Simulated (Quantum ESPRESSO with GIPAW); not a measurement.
# ¹³⁷Ba NMR lines of a BaMg₂As₂ crystal tilted by 60° at 7.05 T: central-line shift and satellite separation

Before a tilted crystal of BaMg₂As₂ goes into the magnet, one wants to know where to tune for its ¹³⁷Ba lines. One also wants to know whether perturbation theory can be trusted to place them, since the quadrupole coupling of barium is not very small beside its Larmor frequency.

The compound is trigonal and layered, with planes of Ba between Mg–As layers. The threefold axis through the Ba site makes the field gradient axial, with its axis along the stacking direction. A nucleus of spin 3/2 then has three lines, a central transition and two satellites.

## The Hamiltonian seen from the field

With $z$ along the field and $z'$ along the gradient's axis,

$$\frac{H}{h}=-\nu_0I_z+\frac{\nu_Q}{6}\left[3I_{z'}^2-I(I+1)\right],\qquad I_{z'}=I_z\cos\theta+I_x\sin\theta .$$

Write $c=\cos\theta$, $s=\sin\theta$. Squaring $I_{z'}$ and using $I_x=(I_++I_-)/2$ gives

$$3I_{z'}^2-I(I+1)=\frac{3c^2-1}{2}\left[3I_z^2-I(I+1)\right]+\frac{3cs}{2}\left[I_z(I_++I_-)+(I_++I_-)I_z\right]+\frac{3s^2}{4}\left(I_+^2+I_-^2\right).$$

The three parts change $m$ by 0, ±1 and ±2. For $I=3/2$ the matrix elements of the quadrupole term are

- diagonal: $+d$ for $m=\pm3/2$ and $-d$ for $m=\pm1/2$, with $d=\nu_Q(3c^2-1)/4$;
- $\Delta m=\pm1$: $\pm a$ between 3/2 and 1/2 and between −1/2 and −3/2, with $a=\frac{\sqrt3}{2}\nu_Q\,cs$, and zero between 1/2 and −1/2;
- $\Delta m=\pm2$: $b=\frac{\sqrt3}{4}\nu_Q s^2$.

Reversing the sign of $\nu_Q$ only exchanges the two satellites, so its magnitude is enough for the line positions.

## Order by order

The unperturbed levels are $-m\nu_0$, and a line has the frequency $E_{m-1}-E_m$.

**First order.** The central line stays at $\nu_0$. The satellites move by $\mp2d$, so their separation is $4|d|=\nu_Q|3c^2-1|$.

**Second order.** Summing squared matrix elements over energy differences gives

$$E^{(2)}_{\pm3/2}=\mp\frac{a^2+b^2/2}{\nu_0},\qquad E^{(2)}_{\pm1/2}=\pm\frac{a^2-b^2/2}{\nu_0}.$$

The central line therefore moves by

$$\Delta\nu_{CT}=\frac{b^2-2a^2}{\nu_0}=-\frac{3\nu_Q^2}{16\nu_0}(1-c^2)(9c^2-1).$$

Both satellites move up by the same $2a^2/\nu_0$, which leaves their separation unchanged.

**Third order.** The two states coupled to any given level are not coupled to each other, so only differences of diagonal elements enter:

$$E^{(3)}_{\pm3/2}=-\frac{2d(a^2+b^2/4)}{\nu_0^2},\qquad E^{(3)}_{\pm1/2}=+\frac{2d(a^2+b^2/4)}{\nu_0^2}.$$

This cancels in the central line and multiplies the satellite separation by $1-2(a^2+b^2/4)/\nu_0^2$.

**Fourth order, central line.** With $V$ the quadrupole term, $V'=V-V_{nn}$ and $\Delta_k=E_n-E_k$ taken between unperturbed levels,

$$E_n^{(4)}=\sum_l\frac{w_l^2}{\Delta_l}-E_n^{(2)}\sum_k\frac{V_{nk}^2}{\Delta_k^2},\qquad w_l=\sum_k\frac{V_{nk}V'_{kl}}{\Delta_k}.$$

For $n=1/2$ the amplitudes are $w_{3/2}=2ad/\nu_0$, $w_{-3/2}=-bd/\nu_0$ and $w_{-1/2}=3ab/2\nu_0$, with $\Delta_l=\nu_0,\,-2\nu_0,\,-\nu_0$. Hence

$$E^{(4)}_{1/2}=\frac{4a^2d^2-b^2d^2/2-2a^2b^2-a^4+b^4/8}{\nu_0^3}.$$

The level −1/2 has the opposite value, so the central line gains

$$\Delta\nu^{(4)}_{CT}=\frac{2a^4+4a^2b^2-b^4/4+b^2d^2-8a^2d^2}{\nu_0^3}.$$

## The numbers

| quantity | symbol | value | unit | origin |
| --- | --- | --- | --- | --- |
| largest principal value of the field gradient (axial site, η = 0) | $V_{zz}$ | −3.274 | 10²¹ V/m² | computed [1] |
| quadrupole moment of ¹³⁷Ba | $Q$ | 0.236 | barn | tabulated nuclear quadrupole moment (Pyykkö's 2018 table) |
| nuclear spin of ¹³⁷Ba, 3/2 | $I$ | 1.5 | – | tabulated |
| g factor of ¹³⁷Ba | $g_N$ | 0.62491 | – | tabulated nuclear g factor |
| magnetic field | $B_0$ | 7.05 | T | chosen condition |
| angle between the gradient's axis and the field | $\theta$ | 60 | degrees | chosen condition |

[1] Computed: Quantum ESPRESSO with GIPAW, LDA, k mesh 6×6×3, field gradient with PAW reconstruction, scalar-relativistic, positions as given in a cell that the Materials Project relaxed by DFT.

Constants: $h$ = 4.1357×10⁻¹⁵ eV s; $h$ = 6.6261×10⁻³⁴ J s; $\mu_N$ = 5.0508×10⁻²⁷ J/T; $\hbar$ = 1.0546×10⁻³⁴ J s.

The computed field gradient gives the coupling constant. With $h$ in eV s the elementary charge cancels:

$$|C_Q|=\frac{e|QV_{zz}|}{h}=\frac{0.2360\times10^{-28}\ \mathrm{m^2}\times3.274\times10^{21}\ \mathrm{V/m^2}}{4.1357\times10^{-15}\ \mathrm{eV\,s}}\ \rightarrow\ 18.68\ \mathrm{MHz}.$$

The quadrupole frequency is

$$\nu_Q=\frac{3|C_Q|}{2I(2I-1)}=\frac{3\times18.68}{2\times1.5\times2}=9.340\ \mathrm{MHz}.$$

The Larmor frequency is

$$\nu_0=\frac{g_N\mu_NB_0}{h}=\frac{0.62491\times5.0508\times10^{-27}\times7.05}{6.6261\times10^{-34}}\ \mathrm{Hz}=33.582\ \mathrm{MHz},$$

so the expansion parameter is $\nu_Q/\nu_0=9.340/33.582=0.278$.

At 60°, $\cos^2\theta=0.2500$. To first order the satellites are separated by

$$\Delta\nu_{sat}=9.340\times|3\times0.2500-1|=2.335\ \mathrm{MHz}.$$

To second order the central line moves by

$$\Delta\nu_{CT}=-\frac{3\times9.340^2}{16\times33.582}\times0.7500\times1.250\ \mathrm{MHz}=-456.6\ \mathrm{kHz}.$$

For the higher orders, $a^2=\frac{9}{64}\nu_Q^2$, $b^2=\frac{27}{256}\nu_Q^2$ and $d=-\frac{1}{16}\nu_Q$. The third order reduces the separation by the fraction $0.33\times0.278^2\approx0.026$, or 0.06 MHz, which leaves 2.3 MHz. The fourth order moves the central line back by

$$0.092\times0.278^4\times33.582\ \mathrm{MHz}\approx0.018\ \mathrm{MHz},$$

which brings its shift to −0.44 MHz.

## Where the satellites lie

The common second-order displacement of the satellites is $\frac{9}{32}\nu_Q^2/\nu_0\approx0.73$ MHz. This is more than half of the first-order displacement of each one, because 60° is close to the angle of 54.7° at which the first order vanishes. The satellites therefore lie at about $0.73\pm2.3/2$ MHz from $\nu_0$, that is, near +1.9 and −0.4 MHz.

The lower satellite thus falls almost on top of the central line. The coincidence is accidental, and a turn of the crystal by a degree or two should separate them.

## How good the expansion is

The expansion is better than a parameter of 0.278 suggests. The corrections to both predicted quantities go as its square with modest coefficients, and amount to 4% for the central line and under 3% for the separation. The first order alone would, however, misplace both satellites badly.

For the same coupling, field and angle, an exact diagonalisation should agree with the values below to about 5 kHz for the central line and 0.03 MHz for the separation, rounding included.

A real crystal is less certain, for three reasons.

- **Field gradient.** I allow 15% for an LDA gradient at a heavy ion in a relaxed layered cell. The central shift goes as its square and so carries 30%, about 0.13 MHz. The separation carries 15%, about 0.35 MHz.
- **Angle.** The derivative of the first-order separation is $3\nu_Q\sin2\theta$, or 0.4 MHz per degree. The central line moves by about 0.04 MHz per degree. I allow half a degree.
- **Zero of the scale.** The electrons of barium shield the nucleus, which lowers all three lines together and must be allowed for when tuning. The shift committed here is the quadrupolar one, counted from the Larmor frequency of the shielded nucleus.

## Committed values

- Shift of the central transition: **−0.44 ± 0.15 MHz**
- Separation of the first satellites: **2.3 ± 0.4 MHz**

## Against the exact diagonalisation

| quantity | model | reference value | unit | model less reference |
| --- | --- | --- | --- | --- |
| shift of the central transition from ν₀ | −456.6 | −438.4 (a) | kHz | −18 (−4.2 %) |
| separation of the first satellites | 2.335 | 2.277 (a) | MHz | +0.058 (+2.5 %) |

(a) Exact diagonalisation of the 4×4 Zeeman-plus-quadrupole matrix with the same ν₀, ν_Q and θ.

The table shows the lowest-order values. The committed ones, −0.44 MHz and 2.3 MHz, already contain the next correction. They miss the exact results by about 2 kHz and 0.02 MHz, inside the narrow bars of 5 kHz and 0.03 MHz set for this case. The wide bars held too, but that is no achievement: they allow for errors in the gradient and the angle, and the reference uses the same values of both.

The causes of the lowest-order misses were worked out beforehand. The fourth order was to move the central line back by 0.018 MHz, and the table asks for 18 kHz. The third order was to shrink the separation by 0.06 MHz, and the table asks for 0.058 MHz. At this field and angle, the series with these terms is as good as the exact matrix for any practical purpose.

Two things in the estimate were poor. Rounding the separation up to 2.3 MHz created its remaining error. And the overlap of the lower satellite with the central line was stated too firmly. If the gradient were 15% larger, the central line would drop by about 0.13 MHz while the satellite would rise a little, because its upward second-order displacement grows faster than its downward first-order one. The overlap is a possibility to watch for, not a prediction.

## What limits the accuracy

The limiting input is the field gradient $V_{zz}$. The central shift goes as $V_{zz}^2/B_0$, the separation as $V_{zz}$ and, to leading order, not with the field at all. An error of 15% in the gradient therefore costs about 30% of the shift and 15% of the separation, far more than the series does.

That allowance is not generous. A change of a hundredth of an ångström in a Ba–As or Ba–Mg distance can alter the gradient by several per cent, and the positions used here come from a DFT relaxation. Thermal motion in a real crystal changes the gradient further.

The crystal itself offers the remedy. With the gradient's axis along the field, $\sin\theta=0$ and both off-diagonal elements $a$ and $b$ vanish. The satellites are then exactly $2\nu_Q$ apart, and a small misalignment enters only as its square. A measurement in that position gives $\nu_Q$ directly, and the formulas above then place the lines at 60° with the angle as the main remaining doubt.

Measured cost of this study's runs, whether or not they are used above (LDA, BaMg2As2, 5 atoms, k-mesh 6×6×3, cutoff 65 Ry), all on 2 MPI ranks of Arm Neoverse N1, shared host:

| program | run | wall time |
| --- | --- | --- |
| Quantum ESPRESSO's pw.x | SCF | 91 s |
| Quantum ESPRESSO's gipaw.x | field gradients | 4.3 s |

Each time is that of one step. Some steps read the files of earlier runs, which need not all be listed here.

[This study's Quantum ESPRESSO runs used a patched development version (8.0dev).]
